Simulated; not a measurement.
# Te_O in SrO (Fm-3m), charge −1

Wanted: the geometry of Te_O at charge −1 in SrO (Fm-3m), and the states that it brings. We take a cell of 24 host atoms with 1 O taken out and 1 Te put in.

Main program and level: unnamed code; plane-wave PAW DFT, r2SCAN; relaxation and single points of a defect supercell at fixed charge in a uniform background.

**1. Starting point**

The cell holds 24 atoms: 12 Sr, 11 O and 1 Te. Its edges and angles: a = 7.298 Å, b = 7.298 Å, c = 10.947 Å, α = 60.0°, β = 60.0°, γ = 60.0°. It derives from SrO (space group Fm-3m). Nearest the centre at fractional (0.500, 0.500, 0.667): Te24 at 0.00 Å, Sr15 at 2.58 Å, Sr11 at 2.58 Å, Sr21 at 2.58 Å, Sr5 at 2.58 Å, Sr17 at 2.58 Å, Sr9 at 2.58 Å, O14 at 3.65 Å. The cell carries charge −1.

The host's dielectric constants go in as inputs: 3.86 for the electrons alone, 21.43 with the ions, computed on the host (DFPT, PBEsol, on the r2SCAN cell), and a cell off the functional's own equilibrium shifts the ionic part.

The cell's shortest repeat is 7.3 Å.

The run is spin-polarised, with the moment locked to 1 μB.

**2. Geometry, r2SCAN**

Each atom starts 0.03 Å or so off its site in a random direction: a symmetric start keeps its symmetry, and would miss off-centre moves and Jahn–Teller distortions. Forces are taken at one point at (¼, ¼, ¼). The cell holds 1 electron more than the neutral one, with a uniform background that keeps it neutral on the whole. The electron count is odd, so at least one spin is unpaired; this run locks the moment at 1 μB.

qm1_M1.relax/input.yaml reads:

```yaml
crystal:
  lattice:
    - [0.0, 5.16027195, 5.16027195]
    - [5.16027195, 0.0, 5.16027195]
    - [7.74040792, 7.74040792, 0.0]
  atoms:
    - { symbol: Sr, position: [0.25, 0.25, 0.16666667] }
    - { symbol: O, position: [0.0, 0.0, 0.0] }
    - { symbol: Sr, position: [0.25, 0.25, 0.5] }
    - { symbol: O, position: [0.0, 0.0, 0.33333333] }
    - { symbol: Sr, position: [0.25, 0.25, 0.83333333] }
    - { symbol: O, position: [0.0, 0.0, 0.66666667] }
    - { symbol: Sr, position: [0.25, 0.75, 0.16666667] }
    - { symbol: O, position: [0.0, 0.5, 0.0] }
    - { symbol: Sr, position: [0.25, 0.75, 0.5] }
    - { symbol: O, position: [0.0, 0.5, 0.33333333] }
    - { symbol: Sr, position: [0.25, 0.75, 0.83333333] }
    - { symbol: O, position: [0.0, 0.5, 0.66666667] }
    - { symbol: Sr, position: [0.75, 0.25, 0.16666667] }
    - { symbol: O, position: [0.5, 0.0, 0.0] }
    - { symbol: Sr, position: [0.75, 0.25, 0.5] }
    - { symbol: O, position: [0.5, 0.0, 0.33333333] }
    - { symbol: Sr, position: [0.75, 0.25, 0.83333333] }
    - { symbol: O, position: [0.5, 0.0, 0.66666667] }
    - { symbol: Sr, position: [0.75, 0.75, 0.16666667] }
    - { symbol: O, position: [0.5, 0.5, 0.0] }
    - { symbol: Sr, position: [0.75, 0.75, 0.5] }
    - { symbol: O, position: [0.5, 0.5, 0.33333333] }
    - { symbol: Sr, position: [0.75, 0.75, 0.83333333] }
    - { symbol: Te, position: [0.5, 0.5, 0.66666667] }
  host:
    repeats: [2, 2, 3]
    atoms:
      - { symbol: Sr, position: [0.5, 0.5, 0.5] }
      - { symbol: O, position: [0.0, 0.0, 0.0] }
total_charge: -1
basis:
  ecutwfc: 500
  xc_grid: 2
hamiltonian:
  xc: r2scan
  pseudopotentials: { kind: paw, paw: { folder: soft_1 } }
kpoints:
  mp_grid: { grid: [1, 1, 1], shift: [0.25, 0.25, 0.25] }
magnetization:
  spin_polarized: true
  initial_magnetization: 1
  spin_locking: { lock_magnetization: hard }
scf:
  occupations: { method: fixed }
  max_iter: 100
output:
  forces: true
  charged_corrections:
    epsilon: 3.86
    static_epsilon: 21.43
    defect_position: [0.5, 0.5, 0.666667]
relax:
  f_tol: 0.01
  max_steps: 80
  random_displacement: { amplitude: 0.03, seed: 3782 }
checkpoint:
  write: "../qm1_M1.relax.run"
  compress: false
  write_wavefunctions: true
  write_every: 100000
```

Command:

```
$ dft run input.yaml --threads 8 --pin off --max-ram 15073MiB --backend cpu --events-out ev --progress --plain --runs-dir out
```

Numbers of over 12 decimals in the logs are rounded to 6 here.

The program printed:

```text
[... repeated set-up lines and file paths are left out, and long positions are rounded to six places ...]
Warning: This run holds its total moment fixed (magnetization.spin_locking.lock_magnetization: hard) and mixes its density by anderson or broyden (scf.mixing.algorithm, typed or taken by auto). [...]
Engine: dft, aarch64-unknown-linux-gnu
Pseudopotentials: kind: paw
Pseudopotential: Sr, paw, valence charge 10, recommended cutoff 500 eV (meta_gga), soft_1/Sr.paw
Pseudopotential: O, paw, valence charge 6, recommended cutoff 500 eV (meta_gga), soft_1/O.paw
Pseudopotential: Te, paw, valence charge 16, recommended cutoff 500 eV (meta_gga), soft_1/Te.paw
Functional definition: r2SCAN
  parameter k0 = 0.174
  parameter k1 = 0.065
  parameter a1 = 4.9479
  exchange = r2scan_x(k0 = k0, k1 = k1, a1 = a1)
  correlation = r2scan_c
Crystal: 24 atoms, lattice volume = 412.229 Å³
Basis set: ecut = 500 eV, 10419 PW (Γ), exchange–correlation on 108×108×160 points (8 copies of the dense FFT grid, shifted against one another)
Bands: 126, of which v1, the nominal top of the filled ones, is band 102 counted from 1 (101 counted from 0)
Symmetry: 1 space group operations
k-points: 1
Non-local potential: Sr, projectors of the file, l = 0: 3, l = 1: 2, l = 2: 2
Non-local potential: O, projectors of the file, l = 0: 2, l = 1: 2, l = 2: 1
Non-local potential: Te, projectors of the file, l = 0: 2, l = 1: 2, l = 2: 2, l = 3: 1
PAW form: soft (Blöchl's): semilocal exchange-correlation on the pseudo side does not see the compensation charge
PAW frozen core: Sr, regenerated for the run's functional (the file was generated under x = pbe(κ = 0.804, μ = 0.219515), c = pbe(β = 0.066725))
PAW frozen core: O, regenerated for the run's functional (the file was generated under x = pbe(κ = 0.804, μ = 0.219515), c = pbe(β = 0.066725))
PAW frozen core: Te, regenerated for the run's functional (the file was generated under x = pbe(κ = 0.804, μ = 0.219515), c = pbe(β = 0.066725))
PAW one-centre angular grid: Sr, 302 points (default); XC on 160 Gauss nodes
PAW one-centre angular grid: O, 302 points (default); XC on 160 Gauss nodes
PAW one-centre angular grid: Te, 590 points (default); XC on 160 Gauss nodes
Initial density: superposition of atomic densities (chi_scale 0.1, normalization cell, long waves kept (reshape's long-wave potential 0.30 eV rms))
Starting moments: Σ|m| = 1 μB on 24 of 24 sites
Initial wavefunctions: pseudopotential atomic-orbital guess
Functional: x = r2scan, c = r2scan; τ floored in thin density (d = 2e-4 eV/Å³)
SCF iter   1: F=—  HF=-55933.345562 eV  |F-HF|=—  |Δ(HF+E_count)|=         —  Δρ=4.81e-2 (↑4.81e-2 ↓4.65e-2)  dr2=3.80e1  dr2_τ=3.07e-1  dr2_m=2.85e-2  M=1.000 μB ∫|m|=1.023 μB  β_m=1.20  ethr=3.10e-3  ⟨swp⟩=9.0  Hψ=1026  notcnv=0  defer=44
preconditioner: auto → Resta (q_TF=auto, 2.424 Å⁻¹)  ε∞=3.3  [insulator: Δε(μ)=0.574 eV  Ē_g=15.847 eV  n_scr=88 (ndim 8)  ℏωp=23.8 eV  f_vac=0.000  ε∞_Penn≈3.3]
spin=Collinear: Resta preconditioning applied to the charge; magnetization (m = ρ↑ − ρ↓) channel mixes plain (no charge-response kernel on spin).
SCF iter   2: F=—  HF=-55929.037809 eV  |F-HF|=—  |Δ(HF+E_count)|=    4.31e0  Δρ=1.50e-2 (↑1.50e-2 ↓1.50e-2)  dr2=5.22e0  dr2_τ=1.33e-1  dr2_m=2.06e-3  M=1.000 μB ∫|m|=1.143 μB  β_m=1.20  ethr=3.10e-3  ⟨swp⟩=6.0  Hψ=565  notcnv=0  defer=44  κ⁻¹=1.0e0(r=1)
SCF iter   3: F=—  HF=-55929.082095 eV  |F-HF|=—  |Δ(HF+E_count)|=   4.43e-2  Δρ=9.81e-3 (↑9.77e-3 ↓9.81e-3)  dr2=2.35e0  dr2_τ=1.43e-2  dr2_m=2.01e-4  M=1.000 μB ∫|m|=1.152 μB  β_m=1.20  ethr=2.57e-3  ⟨swp⟩=4.0  Hψ=290  notcnv=0  defer=44  κ⁻¹=2.2e-2(r=2)
SCF iter   4: F=—  HF=-55929.654279 eV  |F-HF|=—  |Δ(HF+E_count)|=   5.72e-1  Δρ=4.16e-3 (↑4.07e-3 ↓4.16e-3)  dr2=3.32e-1  dr2_τ=2.30e-3  dr2_m=3.37e-4  M=1.000 μB ∫|m|=1.142 μB  β_m=1.20  ethr=1.16e-3  ⟨swp⟩=5.0  Hψ=360  notcnv=0  defer=45  κ⁻¹=6.1e-3(r=3)
SCF iter   5: F=—  HF=-55929.709998 eV  |F-HF|=—  |Δ(HF+E_count)|=   5.57e-2  Δρ=2.22e-3 (↑2.22e-3 ↓2.22e-3)  dr2=8.09e-2  dr2_τ=7.58e-4  dr2_m=2.68e-5  M=1.000 μB ∫|m|=1.151 μB  β_m=1.20  ethr=1.63e-4  ⟨swp⟩=5.0  Hψ=454  notcnv=0  defer=45  κ⁻¹=4.4e-4(r=4)
SCF iter   6: F=—  HF=-55929.720660 eV  |F-HF|=—  |Δ(HF+E_count)|=   1.07e-2  Δρ=6.21e-4 (↑5.90e-4 ↓6.21e-4)  dr2=3.74e-3  dr2_τ=1.51e-4  dr2_m=7.57e-5  M=1.000 μB ∫|m|=1.158 μB  β_m=1.20  ethr=3.98e-5  ⟨swp⟩=4.5  Hψ=374  notcnv=0  defer=45  κ⁻¹=1.0e-4(r=5)
SCF iter   7: F=—  HF=-55929.721935 eV  |F-HF|=—  |Δ(HF+E_count)|=   1.27e-3  Δρ=3.77e-4 (↑3.74e-4 ↓3.77e-4)  dr2=1.57e-3  dr2_τ=2.69e-5  dr2_m=1.72e-6  M=1.000 μB ∫|m|=1.157 μB  β_m=1.20  ethr=1.84e-6  ⟨swp⟩=2.0  Hψ=368  notcnv=0  defer=45  κ⁻¹=1.7e-5(r=6)
SCF iter   8: F=—  HF=-55929.723137 eV  |F-HF|=—  |Δ(HF+E_count)|=   1.20e-3  Δρ=1.59e-4 (↑1.56e-4 ↓1.59e-4)  dr2=2.44e-4  dr2_τ=6.17e-6  dr2_m=5.12e-6  M=1.000 μB ∫|m|=1.155 μB  β_m=1.20  ethr=7.72e-7  ⟨swp⟩=3.5  Hψ=491  notcnv=0  defer=45  κ⁻¹=6.8e-6(r=7)
SCF iter   9: F=—  HF=-55929.723335 eV  |F-HF|=—  |Δ(HF+E_count)|=   1.98e-4  Δρ=5.54e-5 (↑5.39e-5 ↓5.54e-5)  dr2=2.41e-5  dr2_τ=6.85e-7  dr2_m=2.09e-7  M=1.000 μB ∫|m|=1.154 μB  β_m=1.20  ethr=1.20e-7  ⟨swp⟩=2.0  Hψ=383  notcnv=0  defer=45  κ⁻¹=6.2e-7(r=8)
SCF iter  10: F=—  HF=-55929.723349 eV  |F-HF|=—  |Δ(HF+E_count)|=   1.39e-5  Δρ=3.19e-5 (↑3.19e-5 ↓3.14e-5)  dr2=7.55e-6  dr2_τ=2.30e-7  dr2_m=4.43e-8  M=1.000 μB ∫|m|=1.154 μB  β_m=1.20  ethr=1.19e-8  ⟨swp⟩=2.0  Hψ=293  notcnv=0  defer=45  κ⁻¹=1.7e-6(r=8)
SCF iter  11: F=—  HF=-55929.723354 eV  |F-HF|=—  |Δ(HF+E_count)|=   5.73e-6  Δρ=8.73e-6 (↑8.73e-6 ↓8.19e-6)  dr2=5.97e-7  dr2_τ=2.08e-8  dr2_m=2.16e-8  M=1.000 μB ∫|m|=1.154 μB  β_m=1.20  ethr=1.23e-9  ⟨swp⟩=6.0  Hψ=912  notcnv=0  κ⁻¹=4.1e-7(r=8)
SCF iter  12: F=-55929.723355 eV  HF=-55929.723355 eV  |F-HF|=3.85e-8  |Δ(HF+E_count)|=   6.01e-7  Δρ=3.47e-6 (↑3.36e-6 ↓3.47e-6)  dr2=1.17e-7  dr2_τ=3.30e-9  dr2_m=1.19e-9  M=1.000 μB ∫|m|=1.154 μB  ethr=2.94e-10  ⟨swp⟩=5.0  Hψ=738  notcnv=0
SCF 1 converged in 12 iterations: F = -55929.723355 eV  dr2 = 1.17e-7
  greatest PAW one-centre occupation: 0.998 electrons in one spin orbital (limit 2), on the Te atom at site 23 (counted from 0), in its partial waves of l = 2
relax step   1: F+E_penalty+E_count = -55929.72335498 eV  Δ(F+E_penalty+E_count) = +0.000e0 eV  max|allowed force component| = 6.861e0 eV/Å  Δτ_max = 0.0000 Å  (12 SCF iters, dr2 threshold 2.50e-6 eV, accepted)
[... the SCF cycles and remarks between the steps are left out from here to the last step ...]
[...]
SCF iter   5: F=—  HF=-55934.728234 eV  |F-HF|=—  |Δ(HF+E_count)|=   2.87e-7  Δρ=7.88e-6 (↑7.78e-6 ↓7.88e-6)  dr2=7.14e-7  dr2_τ=1.19e-8  dr2_m=4.41e-10  M=1.000 μB ∫|m|=1.153 μB  β_m=1.20  ethr=1.13e-9  ⟨swp⟩=2.5  Hψ=394  notcnv=0  defer=45  κ⁻¹=1.9e-4(r=4)
SCF iter   6: F=—  HF=-55934.728234 eV  |F-HF|=—  |Δ(HF+E_count)|=   8.41e-8  Δρ=2.06e-6 (↑2.05e-6 ↓2.06e-6)  dr2=4.60e-8  dr2_τ=1.17e-9  dr2_m=5.75e-10  M=1.000 μB ∫|m|=1.153 μB  β_m=1.20  ethr=4.93e-11  ⟨swp⟩=4.0  Hψ=1126  notcnv=0  κ⁻¹=1.8e-5(r=5)
SCF iter   7: F=-55934.728234 eV  HF=-55934.728234 eV  |F-HF|=5.90e-9  |Δ(HF+E_count)|=   1.11e-8  Δρ=1.49e-6 (↑1.49e-6 ↓1.48e-6)  dr2=1.67e-8  dr2_τ=4.03e-10  dr2_m=1.26e-10  M=1.000 μB ∫|m|=1.153 μB  ethr=2.27e-11  ⟨swp⟩=3.5  Hψ=598  notcnv=0
SCF 6 converged in 7 iterations: F = -55934.728234 eV  dr2 = 1.67e-8
relax step   6: F+E_penalty+E_count = -55934.72823381 eV  Δ(F+E_penalty+E_count) = -2.356e-4 eV  max|allowed force component| = 6.554e-3 eV/Å  Δτ_max = 0.0052 Å  (7 SCF iters, accepted)
NSCF: frozen V_eff on 1 k-points
the band table was solved once a step of the walk had ended and its energy, with any forces and stress, was formed, with the checks that follow a solve (1548 applications of the Hamiltonian). They found nothing against the state; [...]
iter 1 solved again at ethr=8.22e-12 eV; its pass at ethr=3.10e-3 eV (dr2=1.67e-8 eV) is discarded
SCF iter   1: F=—  HF=-55934.728234 eV  |F-HF|=—  |Δ(HF+E_count)|=         —  Δρ=1.49e-6 (↑1.49e-6 ↓1.48e-6)  dr2=1.66e-8  dr2_τ=4.02e-10  dr2_m=1.26e-10  M=1.000 μB ∫|m|=1.153 μB  β_m=1.20  ethr=8.22e-12  ⟨swp⟩=1.0  Hψ=700  notcnv=0
SCF iter   2: F=-55934.728234 eV  HF=-55934.728234 eV  |F-HF|=4.41e-9  |Δ(HF+E_count)|=   2.86e-9  Δρ=1.09e-6 (↑1.09e-6 ↓1.09e-6)  dr2=9.54e-9  dr2_τ=2.28e-10  dr2_m=8.36e-12  M=1.000 μB ∫|m|=1.153 μB  ethr=8.20e-12  ⟨swp⟩=2.0  Hψ=463  notcnv=0
SCF 7 converged in 2 iterations: F = -55934.728234 eV  dr2 = 9.54e-9
NSCF: frozen V_eff on 1 k-points
the band table was solved once a step of the walk had ended and its energy, with any forces and stress, was formed, with the checks that follow a solve (1119 applications of the Hamiltonian). They found nothing against the state; [...]
SCF converged after 2 iterations
Stability not checked: this state was not tested for a lower state beside it, because the mixer in use, unlike msr1, does not test its closes by its own steps (another_mixer; see scf.mixing.algorithm and scf.lower_state_search)
Magnetization: 1.0000 μB (102.0000 up, 101.0000 down)
Absolute magnetization: 1.1486 μB (∫|ρ↑−ρ↓|, with the PAW one-centre terms)
Spin contamination: 0.0013 ħ² per cell (⟨S²⟩ above its minimum at these occupations)
Per-site moments (μB) at R_I (Å): [(0.013423, 1.040101), (-0.00155598, 1.008494), (0.014876, 1.049356), [... 21 left out ...]
Free energy (F): -55934.728234 eV
Harris-Foulkes:  -55934.728234 eV  (|F-HF|=4.41e-9)
Internal energy: -55934.728234 eV  (E = F + TS)
E sigma→0 (E₀):  -55934.728234 eV
Fermi energy:    11.967143 (↑ 11.967143, ↓ 8.882543) eV
--- Per-component energies (eV) ---
  E_band       = -951.323337
  E_kinetic    = 4916.691430
  E_local      = -11603.038394  (includes V_loc(G=0)·N_el)
  E_nonlocal   = 3431.935601
  E_hartree    = 3442.706831
  E_xc         = -2916.923717
  E_vxc        = -3339.743875  (∫ρ·V_xc dr)
  E_paw        = -39053.972195  (= ΣΔE_a)
  E_vpaw       = -1431.993564  (= ΣTr[D̂ρ^β])
  E_aug_tail   = 0.002995  (compensation charges beyond the density's cutoff)
  E_vtau       = 189.408611  (kinetic-family band-sum trace: ∫τ·v_τ [+ j·A + Jᵃ·Aᵃ] dr)
  E_ewald      = -14150.311871
  E_core_change = -1.818913  (= ΣΔE_core)
  E_smearing   = -0.000000  (= −TS)
  E_closure    = 0.000000  (closes the sum)
  E_deformation_potential = -19.451032  (in the stress; not in F)
  Σ components = -55934.728234   (vs F -55934.728234, Δ=0.00e0)
--- Forces (eV/Å), atoms counted from 1 ---
  atom   1  Sr     0.00151262     0.00134291     0.00167133
  atom   2  O      0.00011898     0.00048545    -0.00067444
  atom   3  Sr    -0.00057398     0.00187797     0.00304559
  atom   4  O      0.00010210    -0.00006720     0.00096357
  atom   5  Sr     0.00280074     0.00112315    -0.00388837
  atom   6  O     -0.00028638     0.00000893    -0.00002946
  atom   7  Sr     0.00148339    -0.00179058     0.00008740
  atom   8  O      0.00489813     0.00088105    -0.00007711
  atom   9  Sr     0.00334444     0.00673617    -0.00064726
  atom  10  O     -0.00418219    -0.00067349     0.00049496
  atom  11  Sr     0.00295113    -0.00225680    -0.00064731
  atom  12  O      0.00038222     0.00037500     0.00040687
  atom  13  Sr    -0.00155993     0.00196505     0.00049286
  atom  14  O     -0.00032265     0.00496741     0.00303414
  atom  15  Sr    -0.00274001     0.00253148     0.00143647
  atom  16  O      0.00065044    -0.00410241    -0.00283268
  atom  17  Sr    -0.00254545    -0.00623003     0.00083549
  atom  18  O      0.00059794     0.00010392    -0.00020046
  atom  19  Sr    -0.00080948    -0.00123507    -0.00149760
  atom  20  O     -0.00144514     0.00044261    -0.00060158
  atom  21  Sr    -0.00216934    -0.00022944     0.00350962
  atom  22  O      0.00201455    -0.00032678     0.00044338
  atom  23  Sr     0.00005142    -0.00205084    -0.00312620
  atom  24  Te     0.00068608     0.00058683     0.00082146
  max |Σ_I F_I| component: 4.96e-3 eV/Å
--- Charged-cell corrections in eV (Makov–Payne, q = -1.000 e, ε = 21.430) ---
  F (periodic)     = -55934.728234  (uncorrected; the corrections below are reported, never added to it)
  E_corr1          = +0.125821  (monopole, q²α_M/2εL)
  F Makov-Payne    = -55934.602413  (F + E_corr1; no measured alignment; for a localised charge, not one spread in a band: unchecked)
  no potential alignment in this run, which stands beside a crystal: run the host's input off dft write-host-input, and read the two finished runs by dft place-levels (neither reads a slab, a wire or a sheet, whose cell leaves a vacuum)
--- Band table (eV) ---
  k-point 0 ↑: bands = ["-26.2793", "-26.2669", "-26.2248", "-26.2060", [... 118 left out ...] "16.4236", "16.4447", "16.5204", "16.6890"]
  k-point 0 ↓: bands = ["-26.2792", "-26.2694", "-26.2247", "-26.2062", [... 118 left out ...] "16.4610", "16.5182", "16.5924", "16.7532"]
--- Relaxed structure (6 steps of the walk, 6 accepted, 0 SCFs on fresh bases) ---
  F+E_penalty+E_count = -55934.72823381 eV   max|allowed force component| = 6.554e-3 eV/Å
  atoms:
    - { symbol: Sr, position: [0.259809, 0.258960, 0.153935] }
    - { symbol: O, position: [-0.014375, -0.015323, 0.027096] }
    - { symbol: Sr, position: [0.248356, 0.247612, 0.506719] }
    - { symbol: O, position: [0.014894, 0.014059, 0.307797] }
    - { symbol: Sr, position: [0.222245, 0.221207, 0.857870] }
    - { symbol: O, position: [0.000269, -0.000620, 0.667450] }
    - { symbol: Sr, position: [0.260999, 0.738615, 0.167466] }
    - { symbol: O, position: [-0.010814, 0.504021, 0.005725] }
    - { symbol: Sr, position: [0.227755, 0.779525, 0.481878] }
    - { symbol: O, position: [0.011349, 0.494712, 0.329217] }
    - { symbol: Sr, position: [0.220290, 0.771828, 0.852936] }
    - { symbol: O, position: [0.000220, 0.499388, 0.667478] }
    - { symbol: Sr, position: [0.739528, 0.260125, 0.167430] }
    - { symbol: O, position: [0.504835, -0.011783, 0.005814] }
    - { symbol: Sr, position: [0.780264, 0.226871, 0.481978] }
    - { symbol: O, position: [0.495683, 0.010528, 0.329124] }
    - { symbol: Sr, position: [0.772748, 0.219247, 0.853018] }
    - { symbol: O, position: [0.500304, -0.000666, 0.667466] }
    - { symbol: Sr, position: [0.740730, 0.739770, 0.181017] }
    - { symbol: O, position: [0.503866, 0.503047, 0.001475] }
    - { symbol: Sr, position: [0.778256, 0.777518, 0.477074] }
    - { symbol: O, position: [0.496671, 0.495691, 0.333419] }
    - { symbol: Sr, position: [0.752176, 0.751143, 0.828236] }
    - { symbol: Te, position: [0.500242, 0.499353, 0.667443] }
```

It took 42 s on 8 threads of Arm Neoverse V1, shared host; peak memory 1.3 GiB; 5 min of CPU time.

Step by step:

```tsv
step	energy less that of the first step (eV)	largest force component (eV/Å)
1	0.0000	6.8608
2	-4.1964	1.4896
3	-4.9129	0.5055
4	-4.9927	0.1446
5	-5.0046	0.0201
6	-5.0049	0.0066
```

The atoms that moved most (Å, from the sites as typed, ahead of the random displacement, the mean shift of all atoms taken out):

```tsv
atom	dx	dy	dz	length
Sr5	0.038	0.039	-0.290	0.295
Sr21	-0.038	-0.039	0.290	0.295
Sr9	0.009	-0.263	0.039	0.266
Sr17	-0.009	0.262	-0.039	0.265
Sr15	-0.262	0.009	0.039	0.265
Sr11	0.261	-0.009	-0.039	0.265
O4	-0.128	-0.128	0.151	0.236
O2	0.128	0.128	-0.151	0.236
```

Final coordinates:

```xyz
24
Lattice="0.0000 5.1603 5.1603 5.1603 0.0000 5.1603 7.7404 7.7404 0.0000" Properties=species:S:1:pos:R:3 pbc="T T T"
Sr    2.5278    2.5322    2.6770
O     0.1307    0.1356   -0.1532
Sr    5.2000    5.2038    2.5593
O     2.4550    2.4593    0.1494
Sr    7.7818    7.7871    2.2883
O     5.1631    5.1677   -0.0018
Sr    5.1077    2.6431    5.1583
O     2.6452   -0.0115    2.5451
Sr    7.7525    4.9052    5.1978
O     5.1011    2.6068    2.6114
Sr   10.5849    7.7388    5.1196
O     7.7435    5.1677    2.5781
Sr    2.6383    5.1121    5.1585
O    -0.0158    2.6501    2.5443
Sr    4.9014    7.7571    5.1971
O     2.6019    5.1054    2.6122
Sr    7.7341   10.5903    5.1190
O     5.1630    7.7482    2.5783
Sr    5.2186    5.2235    7.6398
O     2.6073    2.6115    5.1959
Sr    7.7050    7.7088    8.0282
O     5.1387    5.1438    5.1209
Sr   10.2870   10.2923    7.7575
Te    7.7431    7.7477    5.1582
```

The largest force component ends at 0.0066 eV/Å, within the tolerance of 0.01 eV/Å. The energy fell by 5.00 eV, counted from the randomly displaced start.

Neighbours of Te24 at the end:

```tsv
atom	distance (Å)
Sr15	2.842
Sr11	2.842
Sr9	2.843
Sr17	2.843
Sr5	2.870
Sr21	2.871
O18	3.649
O12	3.649
O6	3.649
O22	3.683
O20	3.683
```

[end of part 1 of 2]

[Logs are printed without paths, hosts, clocks, repeated set-up lines and the standing remarks that a program may print on its own settings, such as how far it seeks lower states.]

[Hosts, paths, dates, database ids (printed as entryN), source tags and the programs' standing remarks are cut or masked in the printed files.]

[A defect's name tells the site on which it was built; relaxed atoms can leave that site.]

[For some hosts the program warned that the k-mesh of the response run may be too coarse for force constants and the static dielectric constant; such warnings are not shown here.]
